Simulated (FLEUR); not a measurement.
Computed results, one entry a study.

```xyz
2
Lattice="3.568 0.000 0.000 0.000 3.568 0.000 0.000 0.000 3.545" Properties=species:S:1:pos:R:3 pbc="T T T" subject="DyZn: parallel and opposed starts" method="PBE with U = 6 eV on Dy f; all-electron FLAPW, Dirac cores, scalar-relativistic bands (and 1 further level or step)" program="FLEUR MaX-R8.1" settings_of_one_run="kmax 3.6 1/bohr, gmax 10.8 1/bohr, muffin tin radii Dy: 2.8, Zn: 2.8 bohr, lmax Dy: [10, 8], Zn: [10, 8], hist occupations, smearing width 0.05 eV, mixer Anderson, mixing 0.05, max iterations 130, stop 0.0001 me/bohr³, collinear spin, 6×6×6 k-mesh, double counting FLL, mesh matched on, seeded occupations whole cubic f orbitals, Hund's first rule, starting moments 5 0 μB" cost="4 runs, 4 min in all on 4 MPI ranks of AMD EPYC 9R45, shared host (the runs of this entry)" notes="The run is spin-polarised, with a total moment of 5.54 μB a cell. Known weakness: open f shell state may not be lowest. The f shell was seeded by Hund’s rules, so the run need not end in the lowest state; crystal-field states that mix several m can carry less. Only 3 starts were tried; other patterns of signs, canted and longer-period orders were not." lowest_state_found="ferromagnetic (initial ferro +)" largest_site_spin_moment="5.28 μB" next_finished_state="antiferromagnetic, 54.5 meV a seeded atom higher" orbital_moment_on_the_atom_of_largest_spin_along_its_spin_spin_orbit_run="4.91 μB" spin_plus_orbital_moment="Dy 10.2 μB"
Dy    0.000    0.000    0.000
Zn    1.784    1.784    1.772
```

[Logs and program files are shortened in this print: banners, set-up blocks, solver, clock and traceback lines can be left out without a mark of their own.]

[Logs are printed without paths, hosts, clocks, repeated set-up lines and the standing remarks that a program may print on its own settings, such as how far it seeks lower states.]

[Hosts, paths, dates, database ids (printed as entryN), source tags and the programs' standing remarks are cut or masked in the printed files.]

[Where a cell is said to come from a database of computed structures, the database is the Materials Project.]
